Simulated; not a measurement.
## Collinear magnetic orders of LaCrGe3

Does LaCrGe3 prefer parallel or opposed moments?

Method: PBE; plane-wave spin-polarised DFT, collinear, PAW, self-consistent single point; PAW set soft_1.

Experimental background.

For LaCrGe3, hexagonal BaNiO3-type (earlier literature measurement), “Magnetic fluctuations in the itinerant ferromagnet LaCrGe3 studied by 139La NMR” (2019, arxiv:1906.00249) quotes earlier work: moment (ordered Cr moment along c from neutron diffraction) 1.22 μB.

## (1) The structure

It takes space group P6_3/mmc (No. 194, hexagonal). The conventional cell has a = 6.200 Å, b = 6.200 Å, c = 5.766 Å, α = 90.00°, β = 90.00°, γ = 120.00°. Nearest to La lie 12 Ge at 3.11 to 3.25 Å. Nearest to Cr lie 6 Ge at 2.53 Å. Ge has 2 Cr at 2.53 Å and 2 Ge at 2.60 Å and 4 La at 3.11 to 3.25 Å nearest. Farther neighbours are not listed.

## (2) Order 1, typed as ferro ++

The first start has every moment pointing the same way.

Input file input.yaml:

```yaml
crystal:
  lattice:
    - [6.2004, 0.0, 0.0]
    - [-3.1002, 5.3697039136, 0.0]
    - [0.0, 0.0, 5.766]
  atoms:
    - { symbol: La, position: [0.3333333333, 0.6666666667, 0.75] }
    - { symbol: La, position: [0.6666666667, 0.3333333333, 0.25] }
    - { symbol: Cr, position: [0.0, 0.0, 0.0], spin: 2.5 }
    - { symbol: Cr, position: [0.0, 0.0, 0.5], spin: 2.5 }
    - { symbol: Ge, position: [0.19335, 0.3867, 0.25] }
    - { symbol: Ge, position: [0.80665, 0.19335, 0.75] }
    - { symbol: Ge, position: [0.6133, 0.80665, 0.25] }
    - { symbol: Ge, position: [0.80665, 0.6133, 0.75] }
    - { symbol: Ge, position: [0.19335, 0.80665, 0.25] }
    - { symbol: Ge, position: [0.3867, 0.19335, 0.75] }
magnetization:
  spin_polarized: true
kpoints:
  mp_grid: { grid: [6, 6, 6] }
hamiltonian:
  xc: pbe
  pseudopotentials: { kind: paw, paw: { folder: soft_1 } }
scf:
  occupations: { method: fermi_dirac, width: 0.05 }
  lower_state_search: "off"
checkpoint:
  write: ground.run
  compress: false
  write_wavefunctions: false
  write_every: 100000
```

Run with:

```console
> dft run input.yaml --threads 4 --pin off --max-ram 15360MiB --backend cpu --events-out ev --progress --plain --runs-dir out
```

Numbers of over 12 decimals in the logs are rounded to 6 here.

Log:

```text
Engine: dft, x86_64-unknown-linux-gnu
Pseudopotentials: kind: paw
Pseudopotential: La, paw, valence charge 11, recommended cutoff 420 eV (normal), soft_1/La.paw
Pseudopotential: Cr, paw, valence charge 14, recommended cutoff 420 eV (normal), soft_1/Cr.paw
Pseudopotential: Ge, paw, valence charge 14, recommended cutoff 420 eV (normal), soft_1/Ge.paw
Functional definition: PBE
  parameter kappa = 0.804
  parameter beta = 0.066725
  exchange = pbe_x(kappa = kappa, mu = beta*pi^2/3)
  correlation = pbe_c(beta = beta)
Crystal: 10 atoms, lattice volume = 191.975 Å³
Basis set: ecut = 420 eV, 3769 PW (Γ)
Bands: 84, of which v1, the nominal top of the filled ones, is band 67 counted from 1 (66 counted from 0)
Symmetry: 24 space group operations
Space group: P63/mmc (ITA 194), of the structure as read, at distance tolerance 5.8e-5 Å
Magnetic group: BNS 194.263 (UNI 1493), of the structure as read, at distance tolerance 5.8e-5 Å
k-points: 28 of 216
Non-local potential: La, projectors of the file, l = 0: 3, l = 1: 2, l = 2: 2, l = 3: 3
Non-local potential: Cr, projectors of the file, l = 0: 3, l = 1: 2, l = 2: 3, l = 3: 1
Non-local potential: Ge, projectors of the file, l = 0: 2, l = 1: 2, l = 2: 3, l = 3: 1
PAW form: soft (Blöchl's): semilocal exchange-correlation on the pseudo side does not see the compensation charge
PAW one-centre angular grid: La, 590 points (default); XC on 64 Gauss nodes
PAW one-centre angular grid: Cr, 590 points (default); XC on 64 Gauss nodes
PAW one-centre angular grid: Ge, 590 points (default); XC on 64 Gauss nodes
Initial density: superposition of atomic densities (chi_scale 0.1, normalization cell, long waves kept (reshape's long-wave potential 0.00 eV rms))
Starting moments: Σ|m| = 5 μB on 2 of 10 sites
Initial wavefunctions: pseudopotential atomic-orbital guess
Functional: x = pbe(κ = 0.804, μ = 0.219515), c = pbe(β = 0.066725)
SCF iter   1: F=—  HF=-45045.440439 eV  |F-HF|=—  |Δ(HF+E_count)|=         —  Δρ=1.96e-1 (↑1.96e-1 ↓6.74e-2)  dr2=2.38e2  dr2_m=9.79e0  M=0.806 μB ∫|m|=1.504 μB  β_m=0.30  ethr=3.10e-3  ⟨swp⟩=6.1  Hψ=15507  notcnv=0
preconditioner: auto → Kerker (q_TF=auto, 2.570 Å⁻¹)  [metal: Δε(μ)=0.002 eV  Ē_g=16.556 eV  σ=0.050 eV  W_gap=0.01  n_scr=58 (ndim 8)  ℏωp=28.6 eV  f_vac=0.000  D(μ)=10.29/eV (n_scr^D=94)]
spin=Collinear: Kerker preconditioning applied to the charge; magnetization (m = ρ↑ − ρ↓) channel mixes plain (no charge-response kernel on spin).
SCF iter   2: F=—  HF=-45034.676973 eV  |F-HF|=—  |Δ(HF+E_count)|=    1.08e1  Δρ=7.38e-2 (↑7.38e-2 ↓7.35e-2)  dr2=5.46e1  dr2_m=8.17e-2  M=3.312 μB ∫|m|=4.124 μB  β_m=1.00  ethr=3.10e-3  ⟨swp⟩=9.0  Hψ=20625  notcnv=0  defer=12
SCF iter   3: F=—  HF=-45031.029578 eV  |F-HF|=—  |Δ(HF+E_count)|=    3.65e0  Δρ=2.23e-2 (↑2.23e-2 ↓1.68e-2)  dr2=2.88e0  dr2_m=5.53e-2  M=2.750 μB ∫|m|=4.049 μB  β_m=0.30  ethr=3.10e-3  ⟨swp⟩=4.5  Hψ=10829  notcnv=0  defer=403
SCF iter   4: F=—  HF=-45030.745168 eV  |F-HF|=—  |Δ(HF+E_count)|=   2.84e-1  Δρ=1.29e-2 (↑1.29e-2 ↓1.18e-2)  dr2=8.72e-1  dr2_m=1.87e-2  M=2.780 μB ∫|m|=4.129 μB  β_m=1.00  ethr=2.15e-3  ⟨swp⟩=3.8  Hψ=6327  notcnv=0  defer=326
SCF iter   5: F=—  HF=-45030.568860 eV  |F-HF|=—  |Δ(HF+E_count)|=   1.76e-1  Δρ=7.85e-3 (↑7.85e-3 ↓5.02e-3)  dr2=4.42e-1  dr2_m=5.98e-3  M=2.813 μB ∫|m|=4.315 μB  β_m=1.00  ethr=6.51e-4  ⟨swp⟩=7.2  Hψ=14266  notcnv=0  defer=332
SCF iter   6: F=—  HF=-45030.554853 eV  |F-HF|=—  |Δ(HF+E_count)|=   1.40e-2  Δρ=2.90e-3 (↑2.85e-3 ↓2.90e-3)  dr2=8.08e-2  dr2_m=1.99e-4  M=2.787 μB ∫|m|=4.324 μB  β_m=1.00  ethr=3.30e-4  ⟨swp⟩=3.8  Hψ=5996  notcnv=0  defer=301
SCF iter   7: F=—  HF=-45030.553383 eV  |F-HF|=—  |Δ(HF+E_count)|=   1.47e-3  Δρ=1.62e-3 (↑1.62e-3 ↓5.42e-4)  dr2=9.70e-3  dr2_m=5.99e-4  M=2.766 μB ∫|m|=4.297 μB  β_m=0.30  ethr=6.03e-5  ⟨swp⟩=5.6  Hψ=9701  notcnv=0  defer=296
Mixer restart at iter 7: flushing history
spin-set hold released at iteration 7 (site moments contracting): the magnetisation degrees of freedom join the quasi-Newton model from the next iteration; the mixer history was flushed
SCF iter   8: F=—  HF=-45030.556766 eV  |F-HF|=—  |Δ(HF+E_count)|=   3.38e-3  Δρ=8.06e-4 (↑3.65e-4 ↓8.06e-4)  dr2=2.14e-3  dr2_m=4.74e-4  M=2.761 μB ∫|m|=4.282 μB  β_m=0.44  ethr=7.24e-6  ⟨swp⟩=2.8  Hψ=7948  notcnv=0  defer=289
SCF iter   9: F=—  HF=-45030.559868 eV  |F-HF|=—  |Δ(HF+E_count)|=   3.10e-3  Δρ=1.45e-3 (↑1.45e-3 ↓2.69e-4)  dr2=3.83e-3  dr2_m=1.20e-3  M=2.741 μB ∫|m|=4.251 μB  β_m=0.60  ethr=1.60e-6  ⟨swp⟩=2.6  Hψ=9012  notcnv=0  defer=288
SCF iter  10: F=—  HF=-45030.562498 eV  |F-HF|=—  |Δ(HF+E_count)|=   2.63e-3  Δρ=6.84e-4 (↑6.44e-4 ↓6.84e-4)  dr2=7.19e-5  dr2_m=7.70e-4  M=2.713 μB ∫|m|=4.189 μB  β_m=0.86  ethr=1.60e-6  ⟨swp⟩=2.7  Hψ=8050  notcnv=0  defer=284
SCF iter  11: F=—  HF=-45030.563351 eV  |F-HF|=—  |Δ(HF+E_count)|=   8.53e-4  Δρ=2.89e-4 (↑1.58e-4 ↓2.89e-4)  dr2=1.56e-4  dr2_m=6.59e-5  M=2.685 μB ∫|m|=4.119 μB  β_m=0.75  ethr=5.36e-8  ⟨swp⟩=3.3  Hψ=9575  notcnv=0  defer=277
SCF iter  12: F=—  HF=-45030.563172 eV  |F-HF|=—  |Δ(HF+E_count)|=   1.79e-4  Δρ=9.43e-5 (↑7.28e-5 ↓9.43e-5)  dr2=7.46e-5  dr2_m=3.67e-6  M=2.677 μB ∫|m|=4.094 μB  β_m=0.80  ethr=5.36e-8  ⟨swp⟩=2.5  Hψ=7931  notcnv=0  defer=276
SCF iter  13: F=—  HF=-45030.563175 eV  |F-HF|=—  |Δ(HF+E_count)|=   3.39e-6  Δρ=2.35e-5 (↑2.35e-5 ↓1.67e-5)  dr2=1.04e-6  dr2_m=5.08e-7  M=2.676 μB ∫|m|=4.090 μB  β_m=0.90  ethr=5.36e-8  ⟨swp⟩=2.0  Hψ=4964  notcnv=0  defer=276
SCF iter  14: F=—  HF=-45030.563176 eV  |F-HF|=—  |Δ(HF+E_count)|=   1.10e-6  Δρ=1.12e-5 (↑1.12e-5 ↓6.76e-6)  dr2=5.55e-7  dr2_m=3.37e-8  M=2.675 μB ∫|m|=4.088 μB  β_m=0.90  ethr=7.74e-10  ⟨swp⟩=2.3  Hψ=8295  notcnv=0  defer=276
SCF iter  15: F=—  HF=-45030.563176 eV  |F-HF|=—  |Δ(HF+E_count)|=   1.08e-8  Δρ=4.46e-6 (↑4.46e-6 ↓2.38e-6)  dr2=1.58e-7  dr2_m=2.59e-9  M=2.675 μB ∫|m|=4.087 μB  β_m=0.95  ethr=4.14e-10  ⟨swp⟩=2.2  Hψ=8091  notcnv=0  defer=276
iter 16 met the thresholds in force, and the SCF goes on: an eigenvalue changes by 1.12 meV, over its tolerance of 0.50 meV (output.eigenvalues, Limitations)
SCF iter  16: F=-45030.563176 eV  HF=-45030.563176 eV  |F-HF|=6.55e-8  |Δ(HF+E_count)|=   2.04e-9  Δρ=3.01e-6 (↑3.01e-6 ↓1.66e-6)  dr2=6.66e-8  dr2_m=9.00e-10  M=2.675 μB ∫|m|=4.087 μB  β_m=0.76  ethr=7.46e-11  ⟨swp⟩=12.1  Hψ=17851  notcnv=0
SCF iter  17: F=-45030.563176 eV  HF=-45030.563176 eV  |F-HF|=3.20e-10  |Δ(HF+E_count)|=   4.44e-9  Δρ=3.25e-7 (↑1.69e-7 ↓3.25e-7)  dr2=4.93e-10  dr2_m=2.83e-11  M=2.675 μB ∫|m|=4.087 μB  ethr=4.97e-11  ⟨swp⟩=1.0  Hψ=9816  notcnv=0
SCF 1 converged in 17 iterations: F = -45030.563176 eV  dr2 = 4.93e-10
  greatest PAW one-centre occupation: 1.000 electrons in one spin orbital (limit 2), on the Cr atom at site 3 (counted from 0), in its partial waves of l = 0
SCF converged after 17 iterations
an eigenvalue changed by more than its tolerance at an iteration that met the thresholds in force, so the SCF went on 1 time: the last check found none over its tolerance
Magnetization: 2.6752 μB (68.3376 up, 65.6624 down)
Absolute magnetization: 4.0817 μB (∫|ρ↑−ρ↓|, with the PAW one-centre terms)
Spin contamination: 0.2819 ħ² per cell (⟨S²⟩ above its minimum at these occupations)
Per-site moments (μB) at R_I (Å): [(-0.063987, 1.284284), (-0.063987, 1.284284), (1.526368, 1.042706), (1.526368, 1.042706), (-0.036733, 1.042706), (-0.036733, 1.042706), (-0.036733, 1.042706), (-0.036733, 1.042706), (-0.036733, 1.042706), (-0.036733, 1.042706)]
Free energy (F): -45030.563176 eV
Harris-Foulkes:  -45030.563176 eV  (|F-HF|=3.20e-10)
Internal energy: -45030.527128 eV  (E = F + TS)
E sigma→0 (E₀):  -45030.545152 eV
Entropy (-TS):   -0.036048 eV (-3.605 meV/atom)
Fermi energy:    13.400572 eV
--- Per-component energies (eV) ---
  E_band       = -992.542035
  E_kinetic    = 1539.731087
  E_local      = -16064.218510  (includes V_loc(G=0)·N_el)
  E_nonlocal   = 1568.073510
  E_hartree    = 7690.442753
  E_xc         = -951.039700
  E_vxc        = -980.701804  (∫ρ·V_xc dr)
  E_paw        = -25352.800970  (= ΣΔE_a)
  E_vpaw       = -2436.314305  (= ΣTr[D̂ρ^β])
  E_aug_tail   = 0.001716  (compensation charges beyond the density's cutoff)
  E_ewald      = -13460.717014
  E_smearing   = -0.036048  (= −TS)
  E_closure    = 0.000000  (closes the sum)
  Σ components = -45030.563176   (vs F -45030.563176, Δ=0.00e0)
```

Elapsed: 19 s, on 4 threads of AMD EPYC 7R43, shared host; peak memory 1.2 GiB.

Reading the cycles: dr2 is the Hartree energy of the density residual (eV), the measure of convergence; HF is the Harris–Foulkes estimate of the energy, which meets the free energy F at convergence.

Site moment by atom:

```
atom  site moment (μB)
 La1             -0.06
 La2             -0.06
 Cr3              1.53
 Cr4              1.53
 Ge5             -0.04
 Ge6             -0.04
 Ge7             -0.04
 Ge8             -0.04
 Ge9             -0.04
Ge10             -0.04
```

The run ends ferromagnetic, with moments up to 1.53 μB.

## (3) Order 2, typed as antiferro +−

Opposed moments come next; the k mesh has the same density, so that energies compare.

input.yaml, as its differences from that of step 2:

```diff
@@ -9,3 +9,3 @@
     - { symbol: Cr, position: [0.0, 0.0, 0.0], spin: 2.5 }
-    - { symbol: Cr, position: [0.0, 0.0, 0.5], spin: 2.5 }
+    - { symbol: Cr, position: [0.0, 0.0, 0.5], spin: -2.5 }
     - { symbol: Ge, position: [0.19335, 0.3867, 0.25] }
```

Log:

```text
[...]
Crystal: 10 atoms, lattice volume = 191.975 Å³
Basis set: ecut = 420 eV, 3769 PW (Γ)
Bands: 84, of which v1, the nominal top of the filled ones, is band 67 counted from 1 (66 counted from 0)
Symmetry: 12 space group operations
[...]
k-points: 34 of 216
[...]
Starting moments: Σ|m| = 5 μB on 2 of 10 sites
Starting magnetic order: altermagnet, g-wave, bulk spin-momentum locking; spin-degenerate planes through Γ normal to [0 0 1], [1 -1 0], [1 2 0], [2 1 0] of the run's lattice
[...]
SCF iter   1: F=—  HF=-45045.411228 eV  |F-HF|=—  |Δ(HF+E_count)|=         —  Δρ=1.48e-1 (↑1.48e-1 ↓1.48e-1)  dr2=2.43e2  dr2_m=1.01e1  M=-0.000 μB ∫|m|=1.133 μB  β_m=0.30  ethr=3.10e-3  ⟨swp⟩=6.1  Hψ=19269  notcnv=0
[...]
SCF iter  17: F=-45030.381632 eV  HF=-45030.381632 eV  |F-HF|=3.28e-8  |Δ(HF+E_count)|=   1.07e-8  Δρ=2.98e-6 (↑1.22e-6 ↓2.98e-6)  dr2=3.48e-8  dr2_m=4.08e-9  M=-0.000 μB ∫|m|=4.192 μB  ethr=7.53e-12  ⟨swp⟩=1.6  Hψ=16155  notcnv=0
SCF 1 converged in 17 iterations: F = -45030.381632 eV  dr2 = 3.48e-8
[...]
SCF converged after 17 iterations
[...]
Magnetization: -0.0003 μB (66.9998 up, 67.0002 down)
Absolute magnetization: 4.2020 μB (∫|ρ↑−ρ↓|, with the PAW one-centre terms)
[...]
Per-site moments (μB) at R_I (Å): [(-2.4474100713676515e-6, 1.284284), (-2.4474100716025863e-6, 1.284284), (1.678344, 1.042706), (-1.678633, 1.042706), (-1.2054607126564882e-7, 1.042706), (-1.205460708008868e-7, 1.042706), (-1.2054607103951043e-7, 1.042706), (-1.2054607116686816e-7, 1.042706), (-1.2054607107896586e-7, 1.042706), (-1.2054607097822256e-7, 1.042706)]
Free energy (F): -45030.381632 eV
[...]
Internal energy: -45030.326904 eV  (E = F + TS)
E sigma→0 (E₀):  -45030.354268 eV
Entropy (-TS):   -0.054728 eV (-5.473 meV/atom)
Fermi energy:    13.398748 eV
[...]
```

It took 23 s on 4 threads; peak memory 1.3 GiB; 91 s of CPU time.

Site moment by atom:

```
atom  site moment (μB)
 La1              0.00
 La2              0.00
 Cr3              1.68
 Cr4             -1.68
 Ge5              0.00
 Ge6              0.00
 Ge7              0.00
 Ge8              0.00
 Ge9              0.00
Ge10              0.00
```

The run ends antiferromagnetic, with moments up to 1.68 μB, 18.2 meV an atom above the first run in free energy.

## (4) The states side by side

Lowest of the starts tried; no proof of the ground state. Ranking, by row:

```
 typed order        final state  order kept  energy over the lowest (meV an atom)  energy (meV a magnetic atom)  largest moment (μB)  net moment (μB a cell)  atoms
    ferro ++      ferromagnetic         yes                                     0                             0                1.526                   2.675     10
antiferro +-  antiferromagnetic         yes                                 18.15                         90.77                1.679                       0     10
```

## (5) Summary of results

```json
{"lowest state found": "ferromagnetic (typed ferro ++)", "largest site moment in that state": "1.53 μB", "net moment a cell in that state": "2.68 μB", "next state": "antiferromagnetic, 90.8 meV a magnetic atom higher"}
```

In words: Of the runs that finished, the ferromagnetic state from the start «ferro ++» lies lowest, with moments up to 1.53 μB, 91 meV a magnetic atom below the next, an antiferromagnetic state. A coupling run on the lowest state with moments reads a negative rotation (-17 meV a cell at q = (0.00, 0.00, 0.00) of its cell, a point of a coarse mesh), so another order, collinear or not, may lie lower; for orders in the ranking the self-consistent energies outweigh this reading.

To bear in mind: Only free energies at a smearing of 0.05 eV are compared; with states at the Fermi level the differences shift at zero width. Only 2 distinct collinear end states were compared; further patterns, canted and longer-period orders are not in the ranking. Computed site moments are spin alone, inside a sphere; measured ones hold the orbital part as well. The cell is a database entry; whether it is the phase that this substance takes at low temperature was not checked, so the results belong to this structure alone. The program's own search for lower states was off in the run that this rests on.

Computed beside measured:

| quantity | measured | PBE |
| --- | --- | --- |
| moment (Cr) (μB) | 1.22 | 1.53 (+25.1 %) |

Measured values from arxiv:1906.00249 (2019).

**Verdict.** The moment is off by +25.1 %. No cell relaxation is part of this session.

[Logs and program files are shortened in this print: banners, set-up blocks, solver, clock and traceback lines can be left out without a mark of their own.]

[Logs are printed without paths, hosts, clocks, repeated set-up lines and the standing remarks that a program may print on its own settings, such as how far it seeks lower states.]

[Hosts, paths, dates, database ids (printed as entryN), source tags and the programs' standing remarks are cut or masked in the printed files.]

[Where a cell is said to come from a database of computed structures, the database is the Materials Project.]
